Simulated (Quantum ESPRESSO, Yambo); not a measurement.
# Quasiparticle gap of WSe2 (P6_3/mmc) in Yambo, part 2 of 3

How does a plane-wave GW calculation on WSe2 (P6_3/mmc) run from the first input to the gap?

Quantum ESPRESSO 7.5 and Yambo 5.3.0; PBE and many-body steps on it, plane waves. Known limits of the many-body steps: not at the basis limit; no spin-orbit coupling; coarse k mesh.

So far. Step 2 (Ground state): The gap is indirect, with the least direct gap 0.54 eV higher. Step 3 (Bands along the symmetry lines): The gap is 0.979 eV, as in the run before at this level.

The database entry behind the starting cell differs from later determinations by our own check (a about 0.2 % long), so it need not match the best structure at ambient conditions.

### Step 4. Empty states on the mesh, 3×3×1 mesh, 159 bands

Level of this step: DFT, PBE, plane waves, norm-conserving pseudopotentials (Quantum ESPRESSO).

The sums over transitions need many empty states on a uniform mesh; this step solves for them.

pw.in reads:

```
&control
  calculation = 'nscf'
  prefix = 'x'
  outdir = 'o'
  pseudo_dir = 'pseudo'
/
&system
  ibrav = 0
  nat = 6
  ntyp = 2
  ecutwfc = 104.0
  nbnd = 159
  force_symmorphic = .true.
/
&electrons
  conv_thr = 1e-9
  electron_maxstep = 80
  diago_full_acc = .true.
  diago_thr_init = 5e-6
/
ATOMIC_SPECIES
  W 183.84 W.upf
  Se 78.971 Se.upf
CELL_PARAMETERS angstrom
  3.2900000000 -0.0000000000 0.0000000000
  -1.6450000000 2.8492235785 0.0000000000
  0.0000000000 0.0000000000 12.9700000000
ATOMIC_POSITIONS crystal
  W 0.3333333333 0.6666666667 0.2500000000
  W 0.6666666667 0.3333333333 0.7500000000
  Se 0.3333333333 0.6666666667 0.6210000000
  Se 0.6666666667 0.3333333333 0.1210000000
  Se 0.3333333333 0.6666666667 0.8790000000
  Se 0.6666666667 0.3333333333 0.3790000000
K_POINTS automatic
  3 3 1 0 0 0
```

Started as:

```console
$ OMP_NUM_THREADS=1 mpirun -n 8 pw.x -nk 4 -in pw.in > pw.out
```

The program printed:

```text
[banner, memory and clock lines left out]
Program PWSCF v.7.5 starts

     Atomic positions and unit cell read from directory:
     o/x.save/

     Message from routine setup:
     using ibrav=0 with symmetry is DISCOURAGED, use correct ibrav instead

     Message from routine divide_et_impera:
     suboptimal parallelization: some nodes have no k-points

     bravais-lattice index     =            0
     lattice parameter (alat)  =       6.2172  a.u.
     unit-cell volume          =     820.4630 (a.u.)^3
     number of atoms/cell      =            6
     number of atomic types    =            2
     number of electrons       =       124.00
     number of Kohn-Sham states=          159
     kinetic-energy cutoff     =     104.0000  Ry
     charge density cutoff     =     416.0000  Ry
     Exchange-correlation= PBE
                           (   1   4   3   4   0   0   0)

     celldm(1)=   6.217199  celldm(2)=   0.000000  celldm(3)=   0.000000
     celldm(4)=   0.000000  celldm(5)=   0.000000  celldm(6)=   0.000000

     crystal axes: (cart. coord. in units of alat)
               a(1) = (   1.000000  -0.000000   0.000000 )
               a(2) = (  -0.500000   0.866025   0.000000 )
               a(3) = (   0.000000   0.000000   3.942249 )

     reciprocal axes: (cart. coord. in units 2 pi/alat)
               b(1) = (  1.000000  0.577350 -0.000000 )
               b(2) = (  0.000000  1.154701 -0.000000 )
               b(3) = ( -0.000000 -0.000000  0.253662 )
     Pseudo is Norm-conserving + core correction, Zval = 14.0
     Generated using ONCVPSP code by D. R. Hamann
     Using radial grid of 1396 points,  8 beta functions with:
     Pseudo is Norm-conserving + core correction, Zval = 24.0
     Generated using ONCVPSP code by D. R. Hamann
     Using radial grid of 1214 points,  6 beta functions with:
     W                14.00   183.84000     W ( 1.00)
     Se               24.00    78.97100     Se( 1.00)

     12 Sym. Ops., with inversion, found

   Cartesian axes

     site n.     atom                  positions (alat units)
         1        W      tau(   1) = (  -0.0000000   0.5773503   0.9855623  )
         2        W      tau(   2) = (   0.5000000   0.2886751   2.9566869  )
         3        Se     tau(   3) = (  -0.0000000   0.5773503   2.4481368  )
         4        Se     tau(   4) = (   0.5000000   0.2886751   0.4770122  )
         5        Se     tau(   5) = (  -0.0000000   0.5773503   3.4652371  )
         6        Se     tau(   6) = (   0.5000000   0.2886751   1.4941125  )

     number of k points=     3
                       cart. coord. in units 2pi/alat
        k(    1) = (   0.0000000   0.0000000   0.0000000), wk =   0.2222222
        k(    2) = (   0.0000000   0.3849002   0.0000000), wk =   1.3333333
        k(    3) = (   0.3333333   0.5773503   0.0000000), wk =   0.4444444

     Dense  grid:   117381 G-vectors     FFT dimensions: (  45,  45, 160)

     The potential is recalculated from file :
     o/x.save/charge-density

     Starting wfcs are   72 randomized atomic wfcs +   87 random wfcs

     Band Structure Calculation

     End of band structure calculation

          k = 0.0000 0.0000 0.0000 ( 14617 PWs)   bands (ev):

  -194.2348-194.2348-194.2347-194.2347-133.7323-133.7323-133.7323-133.7323
  -133.7323-133.7323-133.7323-133.7323-133.6925-133.6925-133.6925-133.6925
   -60.3698 -60.3698 -33.9278 -33.9278 -33.9278 -33.9278 -33.9273 -33.9273
   -33.9272 -33.9272 -33.8942 -33.8942 -33.8939 -33.8939 -33.8930 -33.8930
   -33.8927 -33.8927 -33.8815 -33.8812 -33.8794 -33.8791 -24.6151 -24.6150
[...]
[... 8 further rows ...]
[...]
55.6105  55.6105  55.9892  56.5209  56.5210  56.7397  56.7397

          k = 0.0000 0.3849 0.0000 ( 14682 PWs)   bands (ev):

  -194.2348-194.2348-194.2347-194.2347-133.7324-133.7324-133.7324-133.7324
  -133.7323-133.7323-133.7323-133.7323-133.6925-133.6925-133.6925-133.6925
[...]
[... 8 further rows ...]
[...]
54.2065  54.7062  54.9182  55.1111  55.1871  55.5313  55.6212

          k = 0.3333 0.5774 0.0000 ( 14730 PWs)   bands (ev):

  -194.2348-194.2348-194.2347-194.2347-133.7324-133.7324-133.7324-133.7324
  -133.7323-133.7323-133.7323-133.7323-133.6925-133.6925-133.6925-133.6925
[...]
19.7671  21.1556  23.4343  23.4343  24.1233  24.2434  24.2434  25.3350
     [... 8 further rows ...]
    49.8525  50.1906  50.4978  50.4978  51.3088  51.3088  51.9934  52.0045
    52.0045  52.3198  52.3199  53.4009  54.1208  54.1208  54.1857

     highest occupied, lowest unoccupied level (ev):    13.9730   15.3033

     XML data file, pseudopotentials, collected wavefunctions
```

Run time: 20 s. Hardware: 8 MPI ranks of Arm Neoverse V2, shared host; peak memory 1.1 GiB.

Numbers from this step:

| Property | Result |
| --- | --- |
| gap | 1.330 eV |
| k of the valence top | 0, 0, 0 |
| k of the conduction bottom | 0.3333, 0.3333, 0 |
| least direct gap | 1.524 eV |
| k points computed | 3 |
| lowest point of the top converged band, above the valence top | 40.21 eV |

On this mesh the gap is 1.330 eV. The earlier step found 0.979 eV, so this mesh misses an edge.

### Step 5. Conversion and set-up

This step: Yambo 5.3.0; conversion and set-up on PBE, plane waves, norm-conserving pseudopotentials.

The states are converted to the many-body program's format and the q mesh is built.

Started as:

```console
$ (cd o/x.save; p2y > p2y.log; mv SAVE ../..); yambo > setup.log
```

The program printed:

```text
 Yambo, version 5.3.0

 [02] CORE Variables Setup
 =========================

  [02.01] Unit cells
  ==================

  Cell kind             :  HCP
  Atoms in the cell     :  W  Se
  number of W  atoms    :  2
  number of Se atoms    :   4

  List of atomic masses
  Mass of W     :  183.8400
  Mass of Se    :  78.97100

  List of atomic coordinates    : [cc]
  W1       : -0.31086E-09   3.5895       6.1274      order 1
  W2       :   3.10860   1.79475  18.38231  order 2
  Se1       : -0.31086E-09   3.5895       15.221      order 3
  Se2       :  3.108599  1.794751  2.965679  order 4
  Se3       : -0.31086E-09   3.5895       21.544      order 5
  Se4       :  3.108599  1.794751  9.289194  order 6

  Alat factors          :   6.21720   5.38425  24.50975 [a.u.]
  Direct lattice volume :  820.4630 [a.u.]
  Direct lattice vectors:  A[ 1 ]  A[ 2 ]  A[ 3 ]
   A[ 1 ]:  1.000000 -0.000000  0.000000  [iru]
   6.217199 -0.000000  0.000000  [cc]
   A[ 2 ]: -0.500000  1.000000  0.000000  [iru]
  -3.108599  5.384252  0.000000  [cc]
   A[ 3 ]:  0.000000  0.000000  1.000000  [iru]
    0.00000   0.00000  24.50975  [cc]

  Recip. lattice volume :  0.302330 [a.u.]
  Recip. lattice vectors:  B[ 1 ]  B[ 2 ]  B[ 3 ]
   B[ 1 ]:  1.000000  0.500000  0.000000  [iku]
   1.010614  0.583478 -0.000000  [cc]
   B[ 2 ]:  0.000000  1.000000  0.000000  [iku]
   0.000000  1.166956 -0.000000  [cc]
   B[ 3 ]:  0.000000  0.000000  1.000000  [iku]
  -0.000000 -0.000000  0.256355  [cc]

  [02.02] Symmetries
  ==================

  Inversion symmetry    : yes
  Spatial inversion     : yes
  Inversion index       :   7
  K-space Time-reversal : no
  Magnetic symmetries   : no
  Group table correct   : yes
  Symmetries units      :  [cc]

   [S  1]:   1.0000       0.0000       0.0000     -0.63093E-17   1.0000       0.0000       0.0000       0.0000       1.0000
   [S  2]:   1.0000       0.0000       0.0000     -0.63093E-17  -1.0000       0.0000       0.0000       0.0000      -1.0000
   [S  3]: -0.500000  0.866025  0.000000 -0.866025 -0.500000  0.000000  0.000000  0.000000  1.000000
[...]
[S 11]:  0.500000  0.866025  0.000000  0.866025 -0.500000  0.000000  0.000000  0.000000  1.000000
   [S 12]:  0.500000 -0.866025  0.000000 -0.866025 -0.500000  0.000000  0.000000  0.000000  1.000000

  [02.03] Reciprocal space
  ========================

  nG shells         :   5327
  nG charge         :  117381
  nG WFs            :  17579
  nC WFs            :  14730
  G-vecs. in first 80 shells:  [ Number ]
     1    3    5    7    9   15   27   39   41
    53   55   67   79   81   93   99  111  113
   125  137  149  161  163  169  181  193  205
[...]
799   811   823   835   859   871   877   889
  ...
  Shell energy in first 80 shells:  [ mHa ]
[...]
7427.82      7455.24      7595.82      7738.12      8052.13      8074.13      8170.72      8203.58
  ...

  [02.04] K-grid lattice
  ======================

  Compatible Grid is   : 2D
  Base K vectors       :  K_min[ 1 ]  K_min[ 2 ]  K_min[ 3 ]
  K_min[ 1 ] :  0.33333      0.57556E-11   0.0000     [rlu]
  K_min[ 2 ] : -0.24284E-17 -0.33333       0.0000     [rlu]
  Grid dimensions      :  3  3
  K lattice UC volume  :  0.033592 [a.u.]

  IBZ K-points                                      :  3
  BZ  K-points                                      :   9

  K/Q-points units:
  rlu = crystal or reduced units; cc = cartesian coordinates; iku = interal k-units

  K [1]          [rlu]:  0.000000  0.000000  0.000000
         WF components:  14617
  K [2]          [rlu]:  0.000000  0.333333  0.000000
         WF components:  14682
  K [3]          [rlu]:  0.333333  0.333333  0.000000
         WF components:  14730

  [02.05] Energies & Occupations
  ==============================

  [X] === General ===
  [X] Electronic Temperature                        :  0.000000  0.000000 [eV K]
  [X] Bosonic    Temperature                        :  0.000000  0.000000 [eV K]
  [X] Finite Temperature mode                       : no
  [X] El. density                                   :  0.10199E+25 [cm-3]
  [X] Fermi Level                                   :  13.97297 [eV]

  [X] === Gaps and Widths ===
  [X] Conduction Band Min                           :  1.330363 [eV]
  [X] Valence Band Max                              :  0.000000 [eV]
  [X] Filled Bands                                  :   62
  [X] Empty Bands                                   :   63  159
  [X] Direct Gap                                    :  1.523861 [eV]
  [X] Direct Gap localized at k                     :  3
  [X] Indirect Gap                                  :  1.330363 [eV]
  [X] Indirect Gap between kpts                     :  1  3
  [X] Last valence band width                       :  1.440996 [eV]
  [X] 1st conduction band width                     :  1.310568 [eV]

  E @ K [1]:  [eV]
  -208.2077 -208.2077 -208.2077 -208.2077 -147.7053 -147.7053 -147.7053 -147.7053
[...]
[... 4 further rows ...]
[...]
occ @ K [1]
[...]
[... 4 further rows ...]
[...]
E @ K [2]:  [eV]
[...]
[... 4 further rows ...]
[...]
occ @ K [2]
[...]
[... 4 further rows ...]
[...]
E @ K [3]:  [eV]
[...]
[... 4 further rows ...]
[...]
occ @ K [3]
[...]
[... 4 further rows ...]
   0.000000  0.000000  0.000000  0.000000  0.000000  0.000000  0.000000  0.000000
   0.000000  0.000000  0.000000  0.000000  0.000000  0.000000  0.000000  0.000000

 [03] Transferred momenta grid and indexing
 ==========================================

 IBZ Q-points                                      :  3
 BZ  Q-points                                      :   9

 K/Q-points units:
 rlu = crystal or reduced units; cc = cartesian coordinates; iku = interal k-units

 Q [1]          [rlu]:  0.000000  0.000000  0.000000
 Q [2]          [rlu]: -0.24284E-17  0.33333       0.0000
 Q [3]          [rlu]:  0.333333  0.333333  0.000000

  [03.01] X indexes
  =================

   [03.01.01] Sigma indexes
   ========================

 [06] Game Over & Game summary
```

[end of part 2 of 3]

[Paths, hosts, dates, memory and timing lines, banners, echoed tables and standing remarks are left out of the program output.]

[Logs are printed without paths, hosts, clocks, repeated set-up lines and the standing remarks that a program may print on its own settings, such as how far it seeks lower states.]

[Runs of the session that timed out or met a known fault of the program may be left out.]

[Hosts, paths, dates, database ids (printed as entryN), source tags and the programs' standing remarks are cut or masked in the printed files.]
